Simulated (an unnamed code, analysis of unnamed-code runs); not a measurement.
# H_i (6-fold void) in AlH3 (R-3c), charge 0

How does the lattice of AlH3 (R-3c) respond to H_i (6-fold void) at charge 0, and which states lie at the filling edge? The model is a cell of 64 host atoms with 1 H put in.

Program: the unnamed code. Level of theory: plane-wave PAW DFT, r2SCAN; relaxation and single points of a defect supercell. Results are calculated unless marked as measured.

## 1. The structure

The cell holds 65 atoms: 16 Al and 49 H. Its edges and angles: a = 9.361 Å, b = 9.361 Å, c = 9.361 Å, α = 56.5°, β = 56.5°, γ = 56.5°. It derives from AlH3 (space group R-3c). Nearest the centre at fractional (0.091, 0.091, 0.091): H65 at 0.00 Å, H16 at 1.81 Å, H36 at 1.81 Å, H19 at 1.81 Å, H37 at 1.84 Å, H22 at 1.84 Å, H15 at 1.84 Å, Al2 at 2.13 Å.

Known beforehand: the electronic dielectric constant, (5.03, 5.03, 5.22), and the static one, (11.55, 11.55, 14.49), computed on the host (DFPT, PBEsol, on the LDA cell), and a cell off the functional's own equilibrium shifts the ionic part.

The cell's shortest repeat is 8.9 Å.

The run is spin-polarised, with the moment locked to 1 μB.

## 2. Geometry, r2SCAN

Random displacements of about 0.05 Å break the site symmetry at the start, so that the relaxation can reach a distorted minimum if there is one. Forces are taken at the zone centre alone. The electron count is odd, so at least one spin is unpaired; this run locks the moment at 1 μB.

The input, q0_M1.relax_smeared/input.yaml:

```yaml
crystal:
  lattice:
    - [4.43078852, 2.55811698, 7.83939977]
    - [-4.43078852, 2.55811698, 7.83939977]
    - [0.0, -5.11623385, 7.8393998]
  atoms:
    - { symbol: Al, position: [0.25, 0.25, 0.25] }
    - { symbol: Al, position: [0.0, 0.0, 0.0] }
    - { symbol: H, position: [0.18873475, 0.375, 0.06126525] }
    - { symbol: H, position: [0.375, 0.06126525, 0.18873475] }
    - { symbol: H, position: [0.43873475, 0.31126525, 0.125] }
    - { symbol: H, position: [0.125, 0.43873475, 0.31126525] }
    - { symbol: H, position: [0.31126525, 0.125, 0.43873475] }
    - { symbol: H, position: [0.06126525, 0.18873475, 0.375] }
    - { symbol: Al, position: [0.25, 0.25, 0.75] }
    - { symbol: Al, position: [0.0, 0.0, 0.5] }
    - { symbol: H, position: [0.18873475, 0.375, 0.56126525] }
    - { symbol: H, position: [0.375, 0.06126525, 0.68873475] }
    - { symbol: H, position: [0.43873475, 0.31126525, 0.625] }
    - { symbol: H, position: [0.125, 0.43873475, 0.81126525] }
    - { symbol: H, position: [0.31126525, 0.125, 0.93873475] }
    - { symbol: H, position: [0.06126525, 0.18873475, 0.875] }
    - { symbol: Al, position: [0.25, 0.75, 0.25] }
    - { symbol: Al, position: [0.0, 0.5, 0.0] }
    - { symbol: H, position: [0.18873475, 0.875, 0.06126525] }
    - { symbol: H, position: [0.375, 0.56126525, 0.18873475] }
    - { symbol: H, position: [0.43873475, 0.81126525, 0.125] }
    - { symbol: H, position: [0.125, 0.93873475, 0.31126525] }
    - { symbol: H, position: [0.31126525, 0.625, 0.43873475] }
    - { symbol: H, position: [0.06126525, 0.68873475, 0.375] }
    - { symbol: Al, position: [0.25, 0.75, 0.75] }
    - { symbol: Al, position: [0.0, 0.5, 0.5] }
    - { symbol: H, position: [0.18873475, 0.875, 0.56126525] }
    - { symbol: H, position: [0.375, 0.56126525, 0.68873475] }
    - { symbol: H, position: [0.43873475, 0.81126525, 0.625] }
    - { symbol: H, position: [0.125, 0.93873475, 0.81126525] }
    - { symbol: H, position: [0.31126525, 0.625, 0.93873475] }
    - { symbol: H, position: [0.06126525, 0.68873475, 0.875] }
    - { symbol: Al, position: [0.75, 0.25, 0.25] }
    - { symbol: Al, position: [0.5, 0.0, 0.0] }
    - { symbol: H, position: [0.68873475, 0.375, 0.06126525] }
    - { symbol: H, position: [0.875, 0.06126525, 0.18873475] }
    - { symbol: H, position: [0.93873475, 0.31126525, 0.125] }
    - { symbol: H, position: [0.625, 0.43873475, 0.31126525] }
    - { symbol: H, position: [0.81126525, 0.125, 0.43873475] }
    - { symbol: H, position: [0.56126525, 0.18873475, 0.375] }
    - { symbol: Al, position: [0.75, 0.25, 0.75] }
    - { symbol: Al, position: [0.5, 0.0, 0.5] }
    - { symbol: H, position: [0.68873475, 0.375, 0.56126525] }
    - { symbol: H, position: [0.875, 0.06126525, 0.68873475] }
    - { symbol: H, position: [0.93873475, 0.31126525, 0.625] }
    - { symbol: H, position: [0.625, 0.43873475, 0.81126525] }
    - { symbol: H, position: [0.81126525, 0.125, 0.93873475] }
    - { symbol: H, position: [0.56126525, 0.18873475, 0.875] }
    - { symbol: Al, position: [0.75, 0.75, 0.25] }
    - { symbol: Al, position: [0.5, 0.5, 0.0] }
    - { symbol: H, position: [0.68873475, 0.875, 0.06126525] }
    - { symbol: H, position: [0.875, 0.56126525, 0.18873475] }
    - { symbol: H, position: [0.93873475, 0.81126525, 0.125] }
    - { symbol: H, position: [0.625, 0.93873475, 0.31126525] }
    - { symbol: H, position: [0.81126525, 0.625, 0.43873475] }
    - { symbol: H, position: [0.56126525, 0.68873475, 0.375] }
    - { symbol: Al, position: [0.75, 0.75, 0.75] }
    - { symbol: Al, position: [0.5, 0.5, 0.5] }
    - { symbol: H, position: [0.68873475, 0.875, 0.56126525] }
    - { symbol: H, position: [0.875, 0.56126525, 0.68873475] }
    - { symbol: H, position: [0.93873475, 0.81126525, 0.625] }
    - { symbol: H, position: [0.625, 0.93873475, 0.81126525] }
    - { symbol: H, position: [0.81126525, 0.625, 0.93873475] }
    - { symbol: H, position: [0.56126525, 0.68873475, 0.875] }
    - { symbol: H, position: [0.090567, 0.090567, 0.090567] }
  host:
    repeats: [2, 2, 2]
    atoms:
      - { symbol: Al, position: [0.5, 0.5, 0.5] }
      - { symbol: Al, position: [0.0, 0.0, 0.0] }
      # ... 6 more atoms of the perfect host
basis:
  ecutwfc: 500
  xc_grid: 2
hamiltonian:
  xc: r2scan
  pseudopotentials: { kind: paw, paw: { folder: soft_1 } }
kpoints:
  mp_grid: { grid: [1, 1, 1] }
magnetization:
  spin_polarized: true
  initial_magnetization: 1
  spin_locking: { lock_magnetization: hard }
scf:
  occupations: { method: fermi_dirac, width: 0.01 }
  max_iter: 100
output:
  forces: true
  charged_corrections:
    epsilon: [5.03, 5.03, 5.22]
    static_epsilon: [11.55, 11.55, 14.49]
    defect_position: [0.090567, 0.090567, 0.090567]
relax:
  f_tol: 0.01
  max_steps: 80
  random_displacement: { amplitude: 0.05, seed: 4515 }
checkpoint:
  write: "../q0_M1.relax_smeared.run"
  compress: false
  write_wavefunctions: true
  write_every: 100000
```

Started as:

```bash
$ dft run input.yaml --threads 4 --pin off --max-ram 7536MiB --backend cpu --events-out ev --progress --plain --runs-dir out
```

Numbers of over 12 decimals in the logs are rounded to 6 here.

Output:

```text
[... repeated set-up lines and file paths are left out, and long positions are rounded to six places ...]
Warning: This run holds its total moment fixed (magnetization.spin_locking.lock_magnetization: hard) and mixes its density by anderson or broyden (scf.mixing.algorithm, typed or taken by auto). [...]
Engine: dft, aarch64-unknown-linux-gnu
Pseudopotentials: kind: paw
Pseudopotential: Al, paw, valence charge 3, recommended cutoff 500 eV (meta_gga), soft_1/Al.paw
Pseudopotential: H, paw, valence charge 1, recommended cutoff 500 eV (meta_gga), soft_1/H.paw
Functional definition: r2SCAN
  parameter k0 = 0.174
  parameter k1 = 0.065
  parameter a1 = 4.9479
  exchange = r2scan_x(k0 = k0, k1 = k1, a1 = a1)
  correlation = r2scan_c
Crystal: 65 atoms, lattice volume = 533.133 Å³
Basis set: ecut = 500 eV, 13517 PW (Γ), exchange–correlation on 144×144×144 points (8 copies of the dense FFT grid, shifted against one another)
Bands: 114, of which v1, the nominal top of the filled ones, is band 49 counted from 1 (48 counted from 0)
Symmetry: 1 space group operations
k-points: 1
Non-local potential: Al, projectors of the file, l = 0: 2, l = 1: 2, l = 2: 1
Non-local potential: H, projectors of the file, l = 0: 2, l = 1: 1
PAW form: soft (Blöchl's): semilocal exchange-correlation on the pseudo side does not see the compensation charge
PAW frozen core: Al, regenerated for the run's functional (the file was generated under x = pbe(κ = 0.804, μ = 0.219515), c = pbe(β = 0.066725))
PAW one-centre angular grid: Al, 302 points (default); XC on 160 Gauss nodes
PAW one-centre angular grid: H, 302 points (default); XC on 160 Gauss nodes
Initial density: superposition of atomic densities (chi_scale 0.1, normalization cell, long waves kept (reshape's long-wave potential 0.02 eV rms))
Starting moments: Σ|m| = 1 μB on 65 of 65 sites
Initial wavefunctions: pseudopotential atomic-orbital guess
Functional: x = r2scan, c = r2scan; τ floored in thin density (d = 2e-4 eV/Å³)
SCF iter   1: F=—  HF=-9431.299551 eV  |F-HF|=—  |Δ(HF+E_count)|=         —  Δρ=4.67e-2 (↑4.61e-2 ↓4.67e-2)  dr2=3.36e1  dr2_τ=8.58e-2  dr2_m=1.58e-1  M=1.000 μB ∫|m|=1.024 μB  β_m=1.20  ethr=3.10e-3  ⟨swp⟩=6.0  Hψ=1148  notcnv=0  defer=60
preconditioner: auto → Resta (q_TF=auto, 2.054 Å⁻¹)  ε∞=2.6  [insulator: Δε(μ)=0.739 eV  Ē_g=12.617 eV  σ=0.010 eV  W_gap=1.00  n_scr=70 (ndim 8)  ℏωp=15.8 eV  f_vac=0.000  D(μ)=0.00/eV (n_scr^D=0)  ε∞_Penn≈2.6]
spin=Collinear: Resta preconditioning applied to the charge; magnetization (m = ρ↑ − ρ↓) channel mixes plain (no charge-response kernel on spin).
SCF iter   2: F=—  HF=-9429.514087 eV  |F-HF|=—  |Δ(HF+E_count)|=    1.79e0  Δρ=3.31e-2 (↑3.29e-2 ↓3.31e-2)  dr2=1.77e1  dr2_τ=8.89e-2  dr2_m=9.82e-3  M=1.000 μB ∫|m|=1.150 μB  β_m=1.20  ethr=3.10e-3  ⟨swp⟩=2.5  Hψ=375  notcnv=0  defer=116  κ⁻¹=1.0e0(r=1)
SCF iter   3: F=—  HF=-9427.233492 eV  |F-HF|=—  |Δ(HF+E_count)|=    2.28e0  Δρ=4.91e-3 (↑4.35e-3 ↓4.91e-3)  dr2=1.37e-1  dr2_τ=7.24e-1  dr2_m=2.99e-2  M=1.000 μB ∫|m|=1.266 μB  β_m=1.20  ethr=3.10e-3  ⟨swp⟩=2.5  Hψ=307  notcnv=0  defer=116  κ⁻¹=5.1e-3(r=2)
SCF iter   4: F=—  HF=-9427.606786 eV  |F-HF|=—  |Δ(HF+E_count)|=   3.73e-1  Δρ=3.11e-3 (↑2.90e-3 ↓3.11e-3)  dr2=8.23e-2  dr2_τ=2.49e-3  dr2_m=1.81e-3  M=1.000 μB ∫|m|=1.192 μB  β_m=1.20  ethr=1.41e-4  ⟨swp⟩=2.5  Hψ=376  notcnv=0  defer=117  κ⁻¹=2.1e-3(r=3)
SCF iter   5: F=—  HF=-9427.693771 eV  |F-HF|=—  |Δ(HF+E_count)|=   8.70e-2  Δρ=1.87e-3 (↑1.87e-3 ↓1.81e-3)  dr2=3.25e-2  dr2_τ=9.73e-4  dr2_m=3.16e-5  M=1.000 μB ∫|m|=1.167 μB  β_m=1.20  ethr=8.49e-5  ⟨swp⟩=3.0  Hψ=223  notcnv=0  defer=117  κ⁻¹=6.6e-4(r=4)
SCF iter   6: F=—  HF=-9427.721313 eV  |F-HF|=—  |Δ(HF+E_count)|=   2.75e-2  Δρ=4.59e-4 (↑4.59e-4 ↓4.22e-4)  dr2=2.15e-3  dr2_τ=4.49e-5  dr2_m=1.41e-4  M=1.000 μB ∫|m|=1.166 μB  β_m=1.20  ethr=3.36e-5  ⟨swp⟩=2.5  Hψ=221  notcnv=0  defer=117  κ⁻¹=1.3e-4(r=5)
SCF iter   7: F=—  HF=-9427.722603 eV  |F-HF|=—  |Δ(HF+E_count)|=   1.29e-3  Δρ=1.34e-4 (↑1.34e-4 ↓1.09e-4)  dr2=3.19e-4  dr2_τ=2.41e-6  dr2_m=8.53e-6  M=1.000 μB ∫|m|=1.166 μB  β_m=1.20  ethr=2.21e-6  ⟨swp⟩=3.0  Hψ=282  notcnv=0  defer=117  κ⁻¹=8.8e-6(r=6)
SCF iter   8: F=—  HF=-9427.722734 eV  |F-HF|=—  |Δ(HF+E_count)|=   1.31e-4  Δρ=8.50e-5 (↑6.85e-5 ↓8.50e-5)  dr2=9.75e-5  dr2_τ=9.39e-7  dr2_m=2.58e-6  M=1.000 μB ∫|m|=1.164 μB  β_m=1.20  ethr=3.29e-7  ⟨swp⟩=2.0  Hψ=209  notcnv=0  defer=117  κ⁻¹=3.6e-6(r=7)
SCF iter   9: F=—  HF=-9427.722829 eV  |F-HF|=—  |Δ(HF+E_count)|=   9.44e-5  Δρ=2.89e-5 (↑2.89e-5 ↓2.81e-5)  dr2=1.14e-5  dr2_τ=1.49e-7  dr2_m=2.99e-7  M=1.000 μB ∫|m|=1.164 μB  β_m=1.20  ethr=1.01e-7  ⟨swp⟩=2.0  Hψ=198  notcnv=0  defer=117  κ⁻¹=1.9e-7(r=8)
SCF iter  10: F=—  HF=-9427.722837 eV  |F-HF|=—  |Δ(HF+E_count)|=   8.59e-6  Δρ=1.60e-5 (↑1.45e-5 ↓1.60e-5)  dr2=2.76e-6  dr2_τ=4.10e-8  dr2_m=2.17e-7  M=1.000 μB ∫|m|=1.164 μB  β_m=1.20  ethr=2.58e-9  ⟨swp⟩=4.0  Hψ=474  notcnv=0  κ⁻¹=9.8e-8(r=8)
SCF iter  11: F=—  HF=-9427.722838 eV  |F-HF|=—  |Δ(HF+E_count)|=   7.26e-7  Δρ=4.94e-6 (↑4.94e-6 ↓4.35e-6)  dr2=2.13e-7  dr2_τ=3.72e-9  dr2_m=3.01e-8  M=1.000 μB ∫|m|=1.164 μB  β_m=1.20  ethr=2.58e-9  ⟨swp⟩=3.0  Hψ=430  notcnv=0  κ⁻¹=2.9e-6(r=8)
SCF iter  12: F=-9427.722838 eV  HF=-9427.722838 eV  |F-HF|=2.01e-8  |Δ(HF+E_count)|=   2.03e-7  Δρ=1.71e-6 (↑1.46e-6 ↓1.71e-6)  dr2=2.76e-8  dr2_τ=5.35e-10  dr2_m=2.57e-9  M=1.000 μB ∫|m|=1.164 μB  ethr=2.20e-10  ⟨swp⟩=3.0  Hψ=387  notcnv=0
SCF 1 converged in 12 iterations: F = -9427.722838 eV  dr2 = 2.76e-8
  greatest PAW one-centre occupation: 0.433 electrons in one spin orbital (limit 2), on the H atom at site 64 (counted from 0), in its partial waves of l = 0
relax step   1: F+E_penalty+E_count = -9427.72283783 eV  Δ(F+E_penalty+E_count) = +0.000e0 eV  max|allowed force component| = 1.061e0 eV/Å  Δτ_max = 0.0000 Å  (12 SCF iters, dr2 threshold 2.50e-6 eV, accepted)
[... the SCF cycles and remarks between the steps are left out from here to the last step ...]
relax step   2: F+E_penalty+E_count = -9428.35078133 eV  Δ(F+E_penalty+E_count) = -6.279e-1 eV  max|allowed force component| = 3.448e-1 eV/Å  Δτ_max = 0.1967 Å  (7 SCF iters, dr2 threshold 7.03e-5 eV, accepted)
relax step   3: F+E_penalty+E_count = -9428.48939211 eV  Δ(F+E_penalty+E_count) = -1.386e-1 eV  max|allowed force component| = 2.065e-1 eV/Å  Δτ_max = 0.1955 Å  (7 SCF iters, dr2 threshold 7.43e-6 eV, accepted)
relax step   4: F+E_penalty+E_count = -9428.53689400 eV  Δ(F+E_penalty+E_count) = -4.750e-2 eV  max|allowed force component| = 9.723e-2 eV/Å  Δτ_max = 0.2000 Å  (7 SCF iters, dr2 threshold 4.51e-6 eV, accepted)
[...]
relax step  18: F+E_penalty+E_count = -9429.38774960 eV  Δ(F+E_penalty+E_count) = -7.888e-2 eV  max|allowed force component| = 3.005e-1 eV/Å  Δτ_max = 0.2000 Å  (6 SCF iters, dr2 threshold 1.00e-4 eV, accepted)
relax step  19: F+E_penalty+E_count = -9429.40947915 eV  Δ(F+E_penalty+E_count) = -2.173e-2 eV  max|allowed force component| = 3.466e-1 eV/Å  Δτ_max = 0.2000 Å  (8 SCF iters, dr2 threshold 8.83e-6 eV, accepted)
relax step  20: F+E_penalty+E_count = -9429.45108759 eV  Δ(F+E_penalty+E_count) = -4.161e-2 eV  max|allowed force component| = 2.188e-1 eV/Å  Δτ_max = 0.1933 Å  (8 SCF iters, dr2 threshold 1.17e-5 eV, accepted)
relax step  21: F+E_penalty+E_count = -9429.45044715 eV  Δ(F+E_penalty+E_count) = +6.404e-4 eV  max|allowed force component| = 8.910e-2 eV/Å  Δτ_max = 0.0254 Å  (6 SCF iters, dr2 threshold 1.91e-5 eV, rejected (line search))
relax step  22: F+E_penalty+E_count = -9429.45398685 eV  Δ(F+E_penalty+E_count) = -2.899e-3 eV  max|allowed force component| = 1.548e-2 eV/Å  Δτ_max = 0.0124 Å  (8 SCF iters, accepted)
relax step  23: F+E_penalty+E_count = -9429.45431652 eV  Δ(F+E_penalty+E_count) = -3.297e-4 eV  max|allowed force component| = 1.081e-2 eV/Å  Δτ_max = 0.0120 Å  (8 SCF iters, accepted)
SCF iter   1: F=—  HF=-9429.454345 eV  |F-HF|=—  |Δ(HF+E_count)|=         —  Δρ=1.05e-4 (↑9.82e-5 ↓1.05e-4)  dr2=1.59e-4  dr2_τ=1.91e-6  dr2_m=1.02e-7  M=1.000 μB ∫|m|=1.222 μB  β_m=1.20  ethr=1.60e-6  ⟨swp⟩=4.0  Hψ=486  notcnv=0  defer=118
SCF iter   2: F=—  HF=-9429.454329 eV  |F-HF|=—  |Δ(HF+E_count)|=   1.53e-5  Δρ=7.33e-5 (↑7.27e-5 ↓7.33e-5)  dr2=8.07e-5  dr2_τ=4.18e-7  dr2_m=3.56e-9  M=1.000 μB ∫|m|=1.222 μB  β_m=1.20  ethr=1.64e-7  ⟨swp⟩=1.0  Hψ=264  notcnv=0  defer=118  κ⁻¹=1.0e0(r=1)
SCF iter   3: F=—  HF=-9429.454422 eV  |F-HF|=—  |Δ(HF+E_count)|=   9.25e-5  Δρ=1.06e-5 (↑1.06e-5 ↓1.02e-5)  dr2=1.92e-6  dr2_τ=9.63e-9  dr2_m=5.56e-9  M=1.000 μB ∫|m|=1.222 μB  β_m=1.20  ethr=8.32e-8  ⟨swp⟩=2.0  Hψ=183  notcnv=0  defer=118  κ⁻¹=2.2e-2(r=2)
SCF iter   4: F=—  HF=-9429.454422 eV  |F-HF|=—  |Δ(HF+E_count)|=   4.42e-7  Δρ=5.04e-6 (↑5.04e-6 ↓4.96e-6)  dr2=5.86e-7  dr2_τ=2.01e-9  dr2_m=7.90e-10  M=1.000 μB ∫|m|=1.222 μB  β_m=1.20  ethr=1.98e-9  ⟨swp⟩=2.0  Hψ=161  notcnv=0  defer=118  κ⁻¹=1.9e-3(r=3)
SCF iter   5: F=—  HF=-9429.454422 eV  |F-HF|=—  |Δ(HF+E_count)|=   3.03e-8  Δρ=1.51e-6 (↑1.51e-6 ↓1.13e-6)  dr2=2.24e-8  dr2_τ=3.18e-10  dr2_m=1.52e-9  M=1.000 μB ∫|m|=1.222 μB  β_m=1.20  ethr=1.03e-10  ⟨swp⟩=3.0  Hψ=548  notcnv=0  κ⁻¹=1.6e-4(r=4)
SCF iter   6: F=-9429.454422 eV  HF=-9429.454422 eV  |F-HF|=6.09e-9  |Δ(HF+E_count)|=   1.77e-8  Δρ=7.39e-7 (↑7.17e-7 ↓7.39e-7)  dr2=8.43e-9  dr2_τ=7.77e-11  dr2_m=6.93e-11  M=1.000 μB ∫|m|=1.222 μB  ethr=2.31e-11  ⟨swp⟩=3.0  Hψ=411  notcnv=0
SCF 24 converged in 6 iterations: F = -9429.454422 eV  dr2 = 8.43e-9
relax step  24: F+E_penalty+E_count = -9429.45442236 eV  Δ(F+E_penalty+E_count) = -1.058e-4 eV  max|allowed force component| = 1.959e-3 eV/Å  Δτ_max = 0.0043 Å  (6 SCF iters, accepted)
NSCF: frozen V_eff on 1 k-points
the band table was solved once a step of the walk had ended and its energy, with any forces and stress, was formed, with the checks that follow a solve (1396 applications of the Hamiltonian). They found nothing against the state; [...]
iter 1 solved again at ethr=8.70e-12 eV; its pass at ethr=3.10e-3 eV (dr2=8.44e-9 eV) is discarded
SCF iter   1: F=—  HF=-9429.454422 eV  |F-HF|=—  |Δ(HF+E_count)|=         —  Δρ=7.39e-7 (↑7.18e-7 ↓7.39e-7)  dr2=8.43e-9  dr2_τ=7.77e-11  dr2_m=7.04e-11  M=1.000 μB ∫|m|=1.222 μB  β_m=1.20  ethr=8.70e-12  ⟨swp⟩=1.0  Hψ=640  notcnv=0
SCF iter   2: F=-9429.454422 eV  HF=-9429.454422 eV  |F-HF|=3.76e-9  |Δ(HF+E_count)|=   3.49e-9  Δρ=5.39e-7 (↑5.39e-7 ↓5.28e-7)  dr2=4.48e-9  dr2_τ=3.88e-11  dr2_m=3.54e-12  M=1.000 μB ∫|m|=1.222 μB  ethr=8.69e-12  ⟨swp⟩=2.0  Hψ=333  notcnv=0
SCF 25 converged in 2 iterations: F = -9429.454422 eV  dr2 = 4.48e-9
NSCF: frozen V_eff on 1 k-points
the band table was solved once a step of the walk had ended and its energy, with any forces and stress, was formed, with the checks that follow a solve (891 applications of the Hamiltonian). They found nothing against the state; [...]
SCF converged after 2 iterations
Stability not checked: this state was not tested for a lower state beside it, because the mixer in use, unlike msr1, does not test its closes by its own steps (another_mixer; see scf.mixing.algorithm and scf.lower_state_search)
Magnetization: 1.0000 μB (49.0000 up, 48.0000 down)
Absolute magnetization: 1.2224 μB (∫|ρ↑−ρ↓|, with the PAW one-centre terms)
Spin contamination: 0.0015 ħ² per cell (⟨S²⟩ above its minimum at these occupations)
Per-site moments (μB) at R_I (Å): [(0.014634, 0.704114), (0.014635, 0.704116), (0.000336913, 0.702459), [... 62 left out ...]
Free energy (F): -9429.454422 eV
Harris-Foulkes:  -9429.454422 eV  (|F-HF|=3.76e-9)
Internal energy: -9429.454422 eV  (E = F + TS)
E sigma→0 (E₀):  -9429.454422 eV
Fermi energy:    3.926795 (↑ 4.545304, ↓ 2.487068) eV
--- Per-component energies (eV) ---
  E_band       = -224.561841
  E_kinetic    = 1082.146275
  E_local      = -686.314010  (includes V_loc(G=0)·N_el)
  E_nonlocal   = 171.259956
  E_hartree    = 196.800721
  E_xc         = -1020.106183
  E_vxc        = -1137.700789  (∫ρ·V_xc dr)
  E_paw        = -7629.232368  (= ΣΔE_a)
  E_vpaw       = -94.330634  (= ΣTr[D̂ρ^β])
  E_aug_tail   = -0.004154  (compensation charges beyond the density's cutoff)
  E_vtau       = 46.780068  (kinetic-family band-sum trace: ∫τ·v_τ [+ j·A + Jᵃ·Aᵃ] dr)
  E_ewald      = -1543.042930
  E_core_change = -0.961729  (= ΣΔE_core)
  E_smearing   = -0.000000  (= −TS)
  E_closure    = -0.000000  (closes the sum)
  Σ components = -9429.454422   (vs F -9429.454422, Δ=0.00e0)
--- Forces (eV/Å), atoms counted from 1 ---
  atom   1  Al    -0.00033149     0.00059565     0.00000774
  atom   2  Al    -0.00024365    -0.00128616     0.00015289
  [... 6 atoms left out ...]
  atom   9  Al     0.00082925     0.00098408     0.00007773
  [... 5 atoms left out ...]
  atom  15  H      0.00070251     0.00044311     0.00013552
  atom  16  H     -0.00111737    -0.00096396     0.00050809
  atom  17  Al    -0.00064546    -0.00023429     0.00000053
  [... 1 atom left out ...]
  atom  19  H     -0.00015932     0.00028801    -0.00042206
  [... 2 atoms left out ...]
  atom  22  H      0.00064749    -0.00010699    -0.00028364
  [... 13 atoms left out ...]
  atom  36  H      0.00092611     0.00035707    -0.00000946
  atom  37  H      0.00036043    -0.00195697     0.00062192
  [... 27 atoms left out ...]
  atom  65  H      0.00090166     0.00188792    -0.00058064
  max |Σ_I F_I| component: 1.45e-4 eV/Å
--- Band table (eV) ---
  k-point 0 ↑: bands = ["-8.2725", "-6.9544", "-6.0145", "-5.7477", [... 106 left out ...] "13.2088", "13.5608", "13.7063", "13.8378"]
  k-point 0 ↓: bands = ["-8.1994", "-6.8924", "-5.9530", "-5.6803", [... 106 left out ...] "13.2426", "13.5917", "13.7296", "13.9117"]
--- Relaxed structure (24 steps of the walk, 21 accepted, 0 SCFs on fresh bases) ---
  F+E_penalty+E_count = -9429.45442236 eV   max|allowed force component| = 1.959e-3 eV/Å
  atoms:
    - { symbol: Al, position: [0.252055, 0.248353, 0.249177] }
    - { symbol: Al, position: [0.001222, -0.002489, -0.001917] }
    [... 6 atoms left out ...]
    - { symbol: Al, position: [0.253636, 0.246169, 0.747777] }
    [... 5 atoms left out ...]
    - { symbol: H, position: [0.309877, 0.125100, 0.939548] }
    - { symbol: H, position: [0.055983, 0.192554, 0.881816] }
    - { symbol: Al, position: [0.251683, 0.747434, 0.249022] }
    [... 1 atom left out ...]
    - { symbol: H, position: [0.190896, 0.874901, 0.058260] }
    [... 2 atoms left out ...]
    - { symbol: H, position: [0.124467, 0.939642, 0.307770] }
    [... 13 atoms left out ...]
    - { symbol: H, position: [0.867936, 0.058104, 0.193776] }
    - { symbol: H, position: [0.981834, 0.265988, 0.083544] }
    [... 27 atoms left out ...]
    - { symbol: H, position: [-0.016445, 0.267756, 0.163778] }
```

Wall time 5.3 min (4 threads of Arm Neoverse V1, shared host); peak memory 1.1 GiB.

(Part 1 of 2 ends here.)

[Logs are printed without paths, hosts, clocks, repeated set-up lines and the standing remarks that a program may print on its own settings, such as how far it seeks lower states.]

[Hosts, paths, dates, database ids (printed as entryN), source tags and the programs' standing remarks are cut or masked in the printed files.]

[A defect's name tells the site on which it was built; relaxed atoms can leave that site.]

[For some hosts the program warned that the k-mesh of the response run may be too coarse for force constants and the static dielectric constant; such warnings are not shown here.]
